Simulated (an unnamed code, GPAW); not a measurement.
# Optical response of a layer of GeBr2 (model structure)

A sheet has no bulk dielectric constant, so the results for GeBr2 (model structure) are given per area. The cell was made here by substitution or stacking, whether or not such a phase is known. The cell is first relaxed with the unnamed code.

Program: GPAW 26.7.0. Level of theory: DFT, RPBE, plane-wave PAW (GPAW data sets), scalar-relativistic, RPA, optical limit. Results are calculated unless marked as measured.

## Step 1: Set-up

The cell holds 3 atoms: 2 Br and 1 Ge. Cell: a = 3.775 Å, b = 3.775 Å, c = 30.007 Å, α = 90.0°, β = 90.0°, γ = 120.0°. All I replaced by Br in a single layer of GeI2. Vacuum lies along c. The height across the vacuum is the one that the program set for its solve, not the one typed.

Coordinates:

```cif
data_structure
_symmetry_space_group_name_H-M 'P 1'
_symmetry_Int_Tables_number 1
_cell_length_a 3.7751
_cell_length_b 3.7751
_cell_length_c 30.0065
_cell_angle_alpha 90.000
_cell_angle_beta 90.000
_cell_angle_gamma 120.000
_cell_volume 370.34
loop_
_atom_site_label
_atom_site_type_symbol
_atom_site_fract_x
_atom_site_fract_y
_atom_site_fract_z
_atom_site_occupancy
Br1 Br 0.00000 0.00000 0.37489 1
Br2 Br 0.66667 0.33333 0.27147 1
Ge3 Ge 0.33333 0.66667 0.32318 1
```

## Step 2: Relaxation

The structure was built or cut out here, so it is relaxed before any spectrum is computed.

This step: DFT, RPBE, plane-wave PAW, default files, scalar-relativistic, relaxation (unnamed code).

File input.yaml:

```yaml
crystal:
  lattice:
    - [3.7751105509, 2.9e-09, 0.0]
    - [-1.887555278, 3.2693416378, 0.0]
    - [0.0, 0.0, 19.395]
  atoms:
    - { symbol: Br, position: [0.0, 0.0, 0.58000178] }
    - { symbol: Br, position: [0.6666666667, 0.3333333333, 0.41999822] }
    - { symbol: Ge, position: [0.3333333333, 0.6666666667, 0.5] }
  periodic: [true, true, false]
kpoints:
  mp_grid: { grid: [7, 7, 1] }
scf:
  occupations: { method: fermi_dirac, width: 0.05 }
hamiltonian:
  xc: rpbe
output:
  forces: true
  stress: true
relax:
  f_tol: 0.02
  max_steps: 50
  cell: {}
```

The run is started by

```bash
dft run input.yaml --threads 1 --pin off --max-ram 4096MiB --backend cpu --events-out ev --progress --plain --runs-dir out
```

Numbers of over 12 decimals in the logs are rounded to 6 here.

Output:

```text
Warning: crystal.periodic: the lattice vector that does not repeat stood 0.000° off the slab's normal, 19.395 Å along it as the deck builds it. The run solves the slab on a vector along the normal, 30.007 Å long, with every atom where it was (on the deck's vector they left 16.29 Å outside them, and the widest stretch free of ions among them is 1.55 Å). A fractional position that the run reports is one of the run's ce [...]
crystal.periodic: the lattice vector that does not repeat stood 0.000° off the slab's normal, 19.395 Å along it as the deck builds it. The run solves the slab on a vector along the normal, 30.007 Å long, with every atom where it was (on the deck's vector they left 16.29 Å outside them, and the widest stretch free of ions among them is 1.55 Å). A fractional position that the run reports is one of the run's cell, which [...]
Engine: dft, aarch64-unknown-linux-gnu
Pseudopotentials: kind: paw
Pseudopotential: Br, paw, valence charge 7, recommended cutoff 420 eV (normal), Br.paw
Pseudopotential: Ge, paw, valence charge 14, recommended cutoff 420 eV (normal), Ge.paw
Functional definition: RPBE
  parameter kappa = 0.804
  parameter beta = 0.066725
  exchange = rpbe_x(kappa = kappa, mu = beta*pi^2/3)
  correlation = pbe_c(beta = beta)
Crystal: 3 atoms, lattice volume = 370.344 Å³
Basis set: ecut = 420 eV, 7265 PW (Γ), exchange–correlation on 54×54×432 points (8 copies of the dense FFT grid, shifted against one another)
Bands: 18, of which v1, the nominal top of the filled ones, is band 14 counted from 1 (13 counted from 0)
Symmetry: 12 space group operations
Space group: P-3m1 (ITA 164), of the structure as read, at distance tolerance 7.2e-5 Å
k-points: 8 of 49
Non-local potential: Br, projectors of the file, l = 0: 2, l = 1: 2, l = 2: 2
Non-local potential: Ge, projectors of the file, l = 0: 2, l = 1: 2, l = 2: 3, l = 3: 1
PAW form: soft (Blöchl's): semilocal exchange-correlation on the pseudo side does not see the compensation charge
PAW frozen core: Br, regenerated for the run's functional, and the local potential with it (the file was generated under x = pbe(κ = 0.804, μ = 0.219515), c = pbe(β = 0.066725))
PAW frozen core: Ge, regenerated for the run's functional, and the local potential with it (the file was generated under x = pbe(κ = 0.804, μ = 0.219515), c = pbe(β = 0.066725))
PAW one-centre angular grid: Br, 110 points (default); XC on 64 Gauss nodes
PAW one-centre angular grid: Ge, 590 points (default); XC on 64 Gauss nodes
Initial density: superposition of atomic densities (neutral atoms: chi_scale 0, normalization atom), corrected by the library's trained network
Initial wavefunctions: pseudopotential atomic-orbital guess
Functional: x = rpbe, c = pbe(β = 0.066725)
SCF iter   1: F=—  HF=-9880.894186 eV  |F-HF|=—  |Δ(HF+E_count)|=         —  Δρ=9.67e-4  dr2=3.95e-3  ethr=1.77e-3  ⟨swp⟩=13.0  Hψ=1229  notcnv=0
preconditioner: auto → none  [insulator: Δε(μ)=2.229 eV  Ē_g=10.529 eV  σ=0.050 eV  W_gap=1.00  n_scr=16 (ndim 8)  ℏωp=8.2 eV  f_vac=0.766  D(μ)=0.00/eV (n_scr^D=0)  ε∞_Penn≈1.6]
SCF iter   2: F=—  HF=-9880.895289 eV  |F-HF|=—  |Δ(HF+E_count)|=   1.10e-3  Δρ=4.99e-4  dr2=1.43e-3  ethr=1.41e-5  ⟨swp⟩=3.1  Hψ=402  notcnv=0
SCF iter   3: F=—  HF=-9880.895655 eV  |F-HF|=—  |Δ(HF+E_count)|=   3.67e-4  Δρ=2.70e-4  dr2=7.32e-4  ethr=5.09e-6  ⟨swp⟩=3.2  Hψ=326  notcnv=0
SCF iter   4: F=—  HF=-9880.895720 eV  |F-HF|=—  |Δ(HF+E_count)|=   6.46e-5  Δρ=7.70e-5  dr2=1.97e-5  ethr=2.62e-6  ⟨swp⟩=2.2  Hψ=215  notcnv=0
SCF iter   5: F=—  HF=-9880.895817 eV  |F-HF|=—  |Δ(HF+E_count)|=   9.71e-5  Δρ=2.87e-5  dr2=7.34e-6  ethr=7.03e-8  ⟨swp⟩=2.8  Hψ=297  notcnv=0
SCF iter   6: F=—  HF=-9880.895819 eV  |F-HF|=—  |Δ(HF+E_count)|=   2.20e-6  Δρ=7.18e-6  dr2=2.45e-7  ethr=2.62e-8  ⟨swp⟩=3.5  Hψ=303  notcnv=0
SCF iter   7: F=-9880.895819 eV  HF=-9880.895819 eV  |F-HF|=3.78e-8  |Δ(HF+E_count)|=   1.70e-7  Δρ=2.23e-6  dr2=5.37e-8  ethr=3.57e-10  ⟨swp⟩=6.6  Hψ=642  notcnv=0
SCF 1 converged in 7 iterations: F = -9880.895819 eV  dr2 = 5.37e-8
  greatest PAW one-centre occupation: 0.999 electrons in one spin orbital (limit 2), on the Ge atom at site 2 (counted from 0), in its partial waves of l = 2
relax step   1: F+E_penalty+E_count = -9880.89581931 eV  Δ(F+E_penalty+E_count) = +0.000e0 eV  max|allowed force component| = 1.375e0 eV/Å  Δτ_max = 0.0000 Å  P = +7.307 N/m  Ω = 370.344 Å³  fix = [c, alpha, beta]  reactions: c +0.000 N/m  (7 SCF iters, dr2 threshold 1.00e-7 eV, accepted)
Crystal: 3 atoms, lattice volume = 383.227 Å³
Basis set: ecut = 420 eV, 7493 PW (Γ), exchange–correlation on 54×54×432 points (8 copies of the dense FFT grid, shifted against one another)
Initial density: handed on by an earlier stage of this run
Initial wavefunctions: those handed on with the density
iter 1 solved again at ethr=5.98e-4 eV; its pass at ethr=3.10e-3 eV (dr2=1.68e-1 eV) is discarded
SCF iter   1: F=—  HF=-9881.320308 eV  |F-HF|=—  |Δ(HF+E_count)|=         —  Δρ=3.42e-3  dr2=1.66e-1  ethr=5.98e-4  ⟨swp⟩=2.0  Hψ=1126  notcnv=0
preconditioner: auto → none  [insulator: Δε(μ)=2.858 eV  Ē_g=9.942 eV  σ=0.050 eV  W_gap=1.00  n_scr=16 (ndim 8)  ℏωp=8.0 eV  f_vac=0.754  D(μ)=0.00/eV (n_scr^D=0)  ε∞_Penn≈1.7]
SCF iter   2: F=—  HF=-9881.312643 eV  |F-HF|=—  |Δ(HF+E_count)|=   7.67e-3  Δρ=2.70e-3  dr2=1.34e-1  ethr=5.94e-4  ⟨swp⟩=4.1  Hψ=330  notcnv=0
SCF iter   3: F=—  HF=-9881.282357 eV  |F-HF|=—  |Δ(HF+E_count)|=   3.03e-2  Δρ=8.92e-4  dr2=2.77e-3  ethr=4.78e-4  ⟨swp⟩=3.2  Hψ=299  notcnv=0
SCF iter   4: F=—  HF=-9881.282377 eV  |F-HF|=—  |Δ(HF+E_count)|=   2.02e-5  Δρ=1.52e-4  dr2=7.28e-5  ethr=9.89e-6  ⟨swp⟩=3.2  Hψ=284  notcnv=0
SCF iter   5: F=—  HF=-9881.282492 eV  |F-HF|=—  |Δ(HF+E_count)|=   1.14e-4  Δρ=5.32e-5  dr2=7.68e-6  ethr=2.60e-7  ⟨swp⟩=2.6  Hψ=278  notcnv=0
SCF iter   6: F=—  HF=-9881.282503 eV  |F-HF|=—  |Δ(HF+E_count)|=   1.07e-5  Δρ=9.70e-6  dr2=3.00e-7  ethr=2.74e-8  ⟨swp⟩=3.4  Hψ=298  notcnv=0
SCF iter   7: F=-9881.282503 eV  HF=-9881.282503 eV  |F-HF|=4.83e-9  |Δ(HF+E_count)|=   4.73e-7  Δρ=2.65e-6  dr2=3.67e-8  ethr=1.07e-9  ⟨swp⟩=6.1  Hψ=610  notcnv=0
SCF 2 converged in 7 iterations: F = -9881.282503 eV  dr2 = 3.67e-8
  greatest PAW one-centre occupation: 0.998 electrons in one spin orbital (limit 2), on the Ge atom at site 2 (counted from 0), in its partial waves of l = 2
relax step   2: F+E_penalty+E_count = -9881.28250298 eV  Δ(F+E_penalty+E_count) = -3.867e-1 eV  max|allowed force component| = 7.563e-3 eV/Å  Δτ_max = 0.1954 Å  P = +2.873 N/m  Ω = 383.227 Å³  energy of the carried Pulay correction = -2.454e-4 eV  fix = [c, alpha, beta]  reactions: c +0.000 N/m  (7 SCF iters, dr2 threshold 3.00e-7 eV, accepted)
Crystal: 3 atoms, lattice volume = 411.445 Å³
Basis set: ecut = 420 eV, 8117 PW (Γ), exchange–correlation on 54×54×432 points (8 copies of the dense FFT grid, shifted against one another)
iter 1 solved again at ethr=1.35e-5 eV; its pass at ethr=3.10e-3 eV (dr2=3.77e-3 eV) is discarded
SCF iter   1: F=—  HF=-9881.403937 eV  |F-HF|=—  |Δ(HF+E_count)|=         —  Δρ=8.62e-4  dr2=4.52e-3  ethr=1.35e-5  ⟨swp⟩=4.0  Hψ=1296  notcnv=0
preconditioner: auto → none  [insulator: Δε(μ)=2.608 eV  Ē_g=9.734 eV  σ=0.050 eV  W_gap=1.00  n_scr=16 (ndim 8)  ℏωp=7.8 eV  f_vac=0.762  D(μ)=0.00/eV (n_scr^D=0)  ε∞_Penn≈1.6]
SCF iter   2: F=—  HF=-9881.403310 eV  |F-HF|=—  |Δ(HF+E_count)|=   6.27e-4  Δρ=3.95e-4  dr2=8.93e-4  ethr=1.35e-5  ⟨swp⟩=2.8  Hψ=219  notcnv=0
SCF iter   3: F=—  HF=-9881.403648 eV  |F-HF|=—  |Δ(HF+E_count)|=   3.38e-4  Δρ=2.45e-4  dr2=9.61e-4  ethr=3.19e-6  ⟨swp⟩=3.6  Hψ=313  notcnv=0
SCF iter   4: F=—  HF=-9881.403423 eV  |F-HF|=—  |Δ(HF+E_count)|=   2.25e-4  Δρ=6.98e-5  dr2=1.55e-5  ethr=3.19e-6  ⟨swp⟩=2.0  Hψ=188  notcnv=0
SCF iter   5: F=—  HF=-9881.403481 eV  |F-HF|=—  |Δ(HF+E_count)|=   5.81e-5  Δρ=2.61e-5  dr2=1.95e-6  ethr=5.53e-8  ⟨swp⟩=2.6  Hψ=271  notcnv=0
SCF iter   6: F=-9881.403481 eV  HF=-9881.403481 eV  |F-HF|=4.37e-9  |Δ(HF+E_count)|=   3.83e-7  Δρ=6.47e-6  dr2=1.45e-7  ethr=1.07e-9  ⟨swp⟩=7.0  Hψ=695  notcnv=0
SCF 3 converged in 6 iterations: F = -9881.403481 eV  dr2 = 1.45e-7
relax step   3: F+E_penalty+E_count = -9881.40348147 eV  Δ(F+E_penalty+E_count) = -1.210e-1 eV  max|allowed force component| = 8.087e-3 eV/Å  Δτ_max = 0.0614 Å  P = +1.335 N/m  Ω = 411.445 Å³  energy of the carried Pulay correction = -7.547e-4 eV  fix = [c, alpha, beta]  reactions: c +0.000 N/m  (6 SCF iters, dr2 threshold 3.00e-7 eV, accepted)
[...]
relax step   4: F+E_penalty+E_count = -9881.44687899 eV  Δ(F+E_penalty+E_count) = -4.340e-2 eV  max|allowed force component| = 6.029e-3 eV/Å  Δτ_max = 0.0629 Å  P = +0.174 N/m  Ω = 439.584 Å³  energy of the carried Pulay correction = -1.227e-3 eV  fix = [c, alpha, beta]  reactions: c +0.000 N/m  (6 SCF iters, dr2 threshold 3.00e-7 eV, accepted)
[...]
relax step   5: F+E_penalty+E_count = -9881.44779321 eV  Δ(F+E_penalty+E_count) = -9.142e-4 eV  max|allowed force component| = 2.125e-3 eV/Å  Δτ_max = 0.0114 Å  P = +0.007 N/m  Ω = 444.368 Å³  energy of the carried Pulay correction = -1.305e-3 eV  fix = [c, alpha, beta]  reactions: c +0.000 N/m  (6 SCF iters, dr2 threshold 4.43e-8 eV, accepted)
[...]
relax step   6: F+E_penalty+E_count = -9881.45195766 eV  Δ(F+E_penalty+E_count) = -4.164e-3 eV  max|allowed force component| = 2.308e-3 eV/Å  Δτ_max = 0.0000 Å  P = +0.093 N/m  Ω = 444.368 Å³  fix = [c, alpha, beta]  reactions: c +0.000 N/m  stress off target by 9.28e-2 N/m on what of the cell is left free  SCF on the basis re-selected at this cell (its energy is not comparable with the rows above)  (9 SCF iters)
[...]
relax step   7: F+E_penalty+E_count = -9881.45221416 eV  Δ(F+E_penalty+E_count) = -2.565e-4 eV  max|allowed force component| = 5.428e-4 eV/Å  Δτ_max = 0.0053 Å  P = +0.025 N/m  Ω = 446.610 Å³  energy of the carried Pulay correction = -3.348e-5 eV  fix = [c, alpha, beta]  reactions: c +0.000 N/m  (5 SCF iters, dr2 threshold 1.25e-8 eV, accepted)
iter 1 solved again at ethr=9.23e-7 eV; its pass at ethr=3.10e-3 eV (dr2=2.58e-4 eV) is discarded
SCF iter   1: F=—  HF=-9881.448601 eV  |F-HF|=—  |Δ(HF+E_count)|=         —  Δρ=8.37e-5  dr2=6.76e-7  ethr=9.23e-7  ⟨swp⟩=5.5  Hψ=1638  notcnv=0
eigensolver tolerance schedule: the retry pair's looser diagonalisation over-reported the residual by 381.49 of it (diagonalisation noise at 0.13 of the residual, at the tolerance the schedule requests for it); recorded, not acted on — ethr = c·dr2/N_el stays at c = 1.0e-1
preconditioner: auto → none  [insulator: Δε(μ)=2.424 eV  Ē_g=9.586 eV  σ=0.050 eV  W_gap=1.00  n_scr=16 (ndim 8)  ℏωp=7.5 eV  f_vac=0.767  D(μ)=0.00/eV (n_scr^D=0)  ε∞_Penn≈1.6]
SCF iter   2: F=—  HF=-9881.450916 eV  |F-HF|=—  |Δ(HF+E_count)|=   2.31e-3  Δρ=4.19e-5  dr2=1.69e-7  ethr=2.41e-9  ⟨swp⟩=3.6  Hψ=374  notcnv=0
SCF iter   3: F=—  HF=-9881.452223 eV  |F-HF|=—  |Δ(HF+E_count)|=   1.31e-3  Δρ=2.79e-6  dr2=2.73e-8  ethr=6.04e-10  ⟨swp⟩=3.1  Hψ=325  notcnv=0
SCF iter   4: F=—  HF=-9881.452237 eV  |F-HF|=—  |Δ(HF+E_count)|=   1.39e-5  Δρ=9.94e-7  dr2=4.44e-9  ethr=9.75e-11  ⟨swp⟩=2.2  Hψ=258  notcnv=0
SCF iter   5: F=—  HF=-9881.452244 eV  |F-HF|=—  |Δ(HF+E_count)|=   6.51e-6  Δρ=2.86e-7  dr2=2.47e-9  ethr=1.59e-11  ⟨swp⟩=4.0  Hψ=332  notcnv=0
SCF iter   6: F=—  HF=-9881.452244 eV  |F-HF|=—  |Δ(HF+E_count)|=   2.50e-7  Δρ=2.02e-7  dr2=5.12e-10  ethr=8.82e-12  ⟨swp⟩=2.0  Hψ=196  notcnv=0
SCF iter   7: F=-9881.452244 eV  HF=-9881.452244 eV  |F-HF|=6.76e-9  |Δ(HF+E_count)|=   9.39e-8  Δρ=4.08e-8  dr2=1.07e-11  ethr=1.00e-12  ⟨swp⟩=7.8  Hψ=930  notcnv=0
SCF 8 converged in 7 iterations: F = -9881.452244 eV  dr2 = 1.07e-11
relax step   8: F+E_penalty+E_count = -9881.45224395 eV  Δ(F+E_penalty+E_count) = -2.979e-5 eV  max|allowed force component| = 5.591e-4 eV/Å  Δτ_max = 0.0000 Å  P = +0.025 N/m  Ω = 446.610 Å³  fix = [c, alpha, beta]  reactions: c +0.000 N/m  stress off target by 2.47e-2 N/m on what of the cell is left free  SCF on the basis re-selected at this cell (its energy is not comparable with the rows above)  (7 SCF iters)
basis re-selected at this cell: Δ(F+E_penalty+E_count) = -2.979e-5 eV, ΔP = -0.000 N/m vs the last step (what re-selecting the basis moved, of the pressure what is left beyond the Pulay correction that the steps carried, after the strain that the cell walked since its last selection, with what the two solves' SCF thresholds leave and, on support functions, any second-order correction that the steps lacked; it is no m [...]
SCF converged after 7 iterations
Free energy (F): -9881.452244 eV
Harris-Foulkes:  -9881.452244 eV  (|F-HF|=6.76e-9)
Internal energy: -9881.452244 eV  (E = F + TS)
E sigma→0 (E₀):  -9881.452244 eV
Fermi energy:    -5.397327 eV
--- Per-component energies (eV) ---
  E_band       = -513.982636
  E_kinetic    = 371.558922
  E_local      = -31992.554928  (includes V_loc(G=0)·N_el)
  E_nonlocal   = 550.150270
  E_hartree    = 15571.839961
  E_xc         = -603.296578
  E_vxc        = -267.180827  (∫ρ·V_xc dr)
  E_paw        = -6522.127986  (= ΣΔE_a)
  E_vpaw       = -319.636465  (= ΣTr[D̂ρ^β])
  E_aug_tail   = 0.000291  (compensation charges beyond the density's cutoff)
  E_ewald      = 12743.278696
  E_core_change = -0.300893  (= ΣΔE_core)
  E_smearing   = -0.000000  (= −TS)
  E_closure    = -0.000000  (closes the sum)
  Σ components = -9881.452244   (vs F -9881.452244, Δ=0.00e0)
--- Forces (eV/Å), atoms counted from 1 ---
  atom   1  Br     0.00000000    -0.00000000    -0.00055909
  atom   2  Br    -0.00000000     0.00000000     0.00055909
  atom   3  Ge     0.00000000    -0.00000000     0.00000000
  max |Σ_I F_I| component: 4.21e-29 eV/Å
--- 2D stress c σ (N/m, compression-positive) ---
        0.024711      -0.000000      -0.000000
       -0.000000       0.024711       0.000000
       -0.000000       0.000000       0.000000
  P = ½ c Tr σ = 0.0247 N/m
--- Relaxed structure (6 steps of the walk, 6 accepted, 2 SCFs on fresh bases) ---
  F+E_penalty+E_count = -9881.45224395 eV   max|allowed force component| = 5.591e-4 eV/Å   (the final SCF, on the basis selected at the relaxed cell)
  cell:  # Å, volume = 446.6103 Å³
    - [4.145635, 3.209059548460955e-9, 0]
    - [-2.072818, 3.590226, 0]
    - [0, 0, 30.006538]
  atoms:
    - { symbol: Br, position: [0, 5.323805830148259e-19, 0.376699] }
    - { symbol: Br, position: [0.666667, 0.333333, 0.269660] }
    - { symbol: Ge, position: [0.333333, 0.666667, 0.323180] }
```

Elapsed: 34 s, on 1 thread of Arm Neoverse V1, shared host; peak memory 0.54 GiB.

With the open boundary the program solves in a cell lengthened to 30.0 Å along the normal; volumes below are of that cell.

Relaxation path:

```tsv
step	energy less that of the first step (eV)	largest force component (eV/Å)	volume (Å³)
1	0.0000	1.3750	370.34
2	-0.3867	0.0076	383.23
3	-0.5077	0.0081	411.44
4	-0.5511	0.0060	439.58
5	-0.5520	0.0021	444.37
6*	-0.5561	0.0023	444.37
7	-0.5564	0.0005	446.61
8*	-0.5564	0.0006	446.61
```

Relaxation steps marked * repeat the geometry before them on a plane-wave basis chosen anew for their cell, so energy and pressure can jump there.

Forces are held to the 12 operations that the run works with; a distortion that breaks them can't arise in this run.

```tsv
cell as run	before	after	change
a (Å)	3.775	4.146	+9.8 %
b (Å)	3.775	4.146	+9.8 %
```

The atoms that moved most (Å, along periodic axes as changes of fractional coordinates times the final cell, across vacuum about the mean position):

```tsv
atom	dx	dy	dz	length
Br2	0.000	0.000	-0.054	0.054
Br1	0.000	0.000	0.054	0.054
```

The relaxed structure:

```xyz
3
Lattice="4.1456 0.0000 0.0000 -2.0728 3.5902 0.0000 0.0000 0.0000 30.0065" Properties=species:S:1:pos:R:3
Br    0.0000    0.0000   11.3034
Br    2.0728    1.1967    8.0916
Ge    0.0000    2.3935    9.6975
```

The relaxation ends with a largest force component of 5.6e-4 eV/Å.

(Continued in part 2 of 2.)

[Machine, clock and banner lines and Python warnings are left out of the logs.]

[Logs are printed without paths, hosts, clocks, repeated set-up lines and the standing remarks that a program may print on its own settings, such as how far it seeks lower states.]

[Hosts, paths, dates, database ids (printed as entryN), source tags and the programs' standing remarks are cut or masked in the printed files.]
